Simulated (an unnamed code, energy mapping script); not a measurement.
# Spin model of EuO from collinear orders, part 2 of 2

Aim: the exchange couplings of EuO from the energies of a few collinear orders, and the ordering temperature that they give.

PBEsol with U = 9 eV on Eu f, ortho-atomic projectors; plane waves, U on orthogonalised atomic orbitals unless named otherwise, collinear spin, no spin–orbit coupling.

So far. Step 8 (Run 6 (uncompensated ++−; cell C, 6 atoms)): The run ends ferrimagnetic, 11.30 meV a magnetic atom above the parallel order of its cell. Step 9 (Parallel start in cell D (6 atoms)): The run ends ferromagnetic. For each magnetic atom its energy differs from the parallel run of the first cell by -0.08 meV, an error that one common reference would have brought in.

## 10. Uncompensated ++− start in cell D (6 atoms)

This order reverses 6.67 of the 12 neighbours at 3.64 Å, 2.67 of the 6 neighbours at 5.14 Å and 8 of the 24 neighbours at 6.30 Å, counted for an average magnetic atom.

File input.yaml:

```yaml
crystal:
  lattice:
    - [0.0, -2.57195, -2.57195]
    - [-5.1439, 0.0, 0.0]
    - [2.57195, 5.1439, -2.57195]
  atoms:
    - { symbol: Eu, position: [0.666666667, 0.666666667, 0.333333333], spin: 7.0 }
    - { symbol: Eu, position: [0.333333333, 0.333333333, 0.666666667], spin: 7.0 }
    - { symbol: Eu, position: [0.0, 0.0, 0.0], spin: -7.0 }
    - { symbol: O, position: [0.666666667, 0.166666667, 0.333333333] }
    - { symbol: O, position: [0.333333333, 0.833333333, 0.666666667] }
    - { symbol: O, position: [0.0, 0.5, 0.0] }
magnetization:
  spin_polarized: true
kpoints:
  mp_grid: { grid: [11, 11, 11] }
hamiltonian:
  xc: pbesol
  hubbard:
    sites:
      - { species: Eu, l: f, u_eff: 9.0 }
      - { site: 0, l: f, u_eff: 9.0, starting_ns: [{ spin: up, occupation_matrix: eu1_major }, { spin: down, occupation_matrix: eu1_minor }] }
      - { site: 1, l: f, u_eff: 9.0, starting_ns: [{ spin: up, occupation_matrix: eu1_major }, { spin: down, occupation_matrix: eu1_minor }] }
      - { site: 2, l: f, u_eff: 9.0, starting_ns: [{ spin: up, occupation_matrix: eu1_minor }, { spin: down, occupation_matrix: eu1_major }] }
    projectors: ortho-atomic
    occupation_matrices:
      eu1_major:
        matrix:
          - [0.993, 0.0, 0.0, 0.0, 0.0, 0.0, 0.0]
          - [0.0, 0.994, 0.0, 0.0, 0.0, 0.001, 0.0]
          - [0.0, 0.0, 0.994, 0.0, 0.0, 0.0, -0.001]
          - [0.0, 0.0, 0.0, 0.995, 0.0, 0.0, 0.0]
          - [0.0, 0.0, 0.0, 0.0, 0.991, 0.0, 0.0]
          - [0.0, 0.001, 0.0, 0.0, 0.0, 0.994, 0.0]
          - [0.0, 0.0, -0.001, 0.0, 0.0, 0.0, 0.994]
      eu1_minor:
        matrix:
          - [0.004, 0.0, 0.0, 0.0, 0.0, 0.0, 0.0]
          - [0.0, 0.002, 0.0, 0.0, 0.0, -0.001, 0.0]
          - [0.0, 0.0, 0.002, 0.0, 0.0, 0.0, 0.001]
          - [0.0, 0.0, 0.0, 0.001, 0.0, 0.0, 0.0]
          - [0.0, 0.0, 0.0, 0.0, 0.001, 0.0, 0.0]
          - [0.0, -0.001, 0.0, 0.0, 0.0, 0.003, 0.0]
          - [0.0, 0.0, 0.001, 0.0, 0.0, 0.0, 0.003]
scf:
  occupations: { method: fermi_dirac, width: 0.05 }
output:
  eigenvalues: true
```

The run is started by

```console
$ dft run input.yaml --threads 4 --pin off --max-ram 8192MiB --backend cpu --events-out ev --progress --plain --runs-dir out
```

The job ended after 1.7 min (4 threads of Arm Neoverse V2, shared host; peak memory 3.2 GiB; 6.4 min of CPU time).

The run ends ferrimagnetic, 14.45 meV a magnetic atom above the parallel order of its cell.

## 11. The fit

Each energy difference is a sum of couplings weighted by the pairs that the order reverses. A few near shells are fitted to the differences by least squares. Energies are those extrapolated to zero occupation width, not the free energies F.

The orders that converged (zero: parallel moments in the same cell):

```
                      order  atoms  energy (meV a magnetic atom)  moments (μB)  moments kept as typed  opposed neighbours at 3.64, 5.14, 6.30 Å
         parallel in cell A      4                          0.00          6.78                    yes                                   0, 0, 0
   compensated +− in cell A      4                         14.34          6.78                    yes                                  6, 6, 12
         parallel in cell B      4                          0.00          6.78                    yes                                   0, 0, 0
   compensated +− in cell B      4                         16.20          6.77                    yes                                  8, 0, 16
         parallel in cell C      6                          0.00          6.78                    yes                                   0, 0, 0
uncompensated ++− in cell C      6                         11.30  6.77 to 6.78                    yes                            5.33, 1.33, 16
         parallel in cell D      6                          0.00          6.78                    yes                                   0, 0, 0
uncompensated ++− in cell D      6                         14.45  6.77 to 6.78                    yes                             6.67, 2.67, 8
```

Couplings from the energies, with E = −Σ J e·e over ordered pairs:

```
 pair  distance (Å)  neighbours  J (meV)
Eu–Eu          3.64          12     1.01
Eu–Eu          5.14           6    0.183
Eu–Eu          6.30          24  0.00176
```

Adding the shell at 7.27 Å gives 1.0, 0.18, 0.0017 and -4.0e-4 meV and a mean-field temperature of 102 K, an exact solve that tests nothing.

In mean field these couplings order at 102 K, at q = 0 (the pattern repeats with the chemical cell).

## 12. Monte Carlo

Mean field ignores fluctuations and overstates the ordering temperature, so the model is also sampled. The heat capacity peaks where order sets in.

Classical unit spins with these couplings on 8×8×8 copies of a cell that holds the lowest order (512 spins), heat-bath sweeps, cooled from random directions, 1009 sweeps to settle and 3027 measured at each temperature, averaged over 4 runs.

```
T (K)  order along the lowest pattern  net moment  heat capacity (k_B a spin)
 12.3                            0.95        0.95                        1.03
 21.0                            0.91        0.91                        1.08
 34.1                            0.85        0.85                        1.14
 42.9                            0.80        0.80                        1.22
 51.6                            0.75        0.75                        1.40
 64.7                            0.64        0.64                        1.69
 73.4                            0.54        0.54                        1.91
 77.8                            0.47        0.47                        2.11
 82.2                            0.38        0.38                        2.17
 90.9                            0.19        0.19                        0.94
  104                            0.12        0.12                        0.37
  113                            0.10        0.10                        0.27
```

The smoothed heat capacity peaks at 79 K.

## 13. Beside the first set of runs

The first set of orders, under PBEsol+U (1.5 eV), took 38 min of CPU time summed over its finished orders (seed run apart), these 29 min.

```
                           quantity  this set  first set
                   J at 3.64 Å, meV      1.01       3.07
                   J at 5.14 Å, meV     0.183       1.30
                   J at 6.30 Å, meV   0.00176     -0.114
ordering temperature, mean field, K       102        324
 heat-capacity peak, Monte Carlo, K        79        251
```

The coupling that led in the first set goes from 3.07 to 1.01 meV.

## 14. Results

- lowest order tried: parallel
- largest fitted value, Eu–Eu at 3.64 Å: 1.01 meV
- ordering temperature, mean field: 102 K
- heat-capacity peak, Monte Carlo: 79 K

What this shows: Of the orders tried, EuO prefers parallel moments under PBEsol+U (9 eV), and the heat capacity of the fitted model peaks near 79 K (Monte Carlo, classical spins). The coupling at 3.64 Å is 0.33 times that of the first set, at 0.78 times the CPU time. The largest fitted coupling is the Eu–Eu pair at 3.64 Å, ferromagnetic at 1.0 meV, across a ligand at about 90°. The orders also reverse pairs at 7.27 Å, which are not fitted, so the fitted values hold their part too. With 4 differences for 3 couplings the fit misses by 0.0028 meV at most, a small part of the spread. In the fitted orders moments change by up to 0.2 % against the parallel run of the same cell, so their size stays put. Monte Carlo puts the peak at 0.77 of the mean-field temperature, since mean field leaves out fluctuations. In tests on simple cubic and body-centred models such peaks lay 5 to 6 % under the bulk value. The parallel order holds 7 μB a magnetic atom, spin 3.5; the common factor (S+1)/S would raise the classical 79 K to 102 K, a correction that often overshoots. The classical value and the one scaled by (S+1)/S differ by a factor of 1.3, so closeness of either to the measured temperature is partly a matter of convention.

Computed beside measured:

```
                             quantity  measured  PBEsol+U (9 eV), Monte Carlo  PBEsol+U (9 eV), Monte Carlo × (S+1)/S
ordering temperature (spin model) (K)        69                  79 (+14.5 %)                           102 (+47.2 %)
```

Measured values from arxiv:1611.07465 (2016).

**Verdict.** The ordering temperature is off by +14.5 % at PBEsol+U (9 eV), Monte Carlo: fair agreement. No cell relaxation is part of this session.

[Logs and program files are shortened in this print: banners, set-up blocks, solver, clock and traceback lines can be left out without a mark of their own.]

[Logs are printed without paths, hosts, clocks, repeated set-up lines and the standing remarks that a program may print on its own settings, such as how far it seeks lower states.]

[Hosts, paths, dates, database ids (printed as entryN), source tags and the programs' standing remarks are cut or masked in the printed files.]

[Where a cell is said to come from a database of computed structures, the database is the Materials Project.]
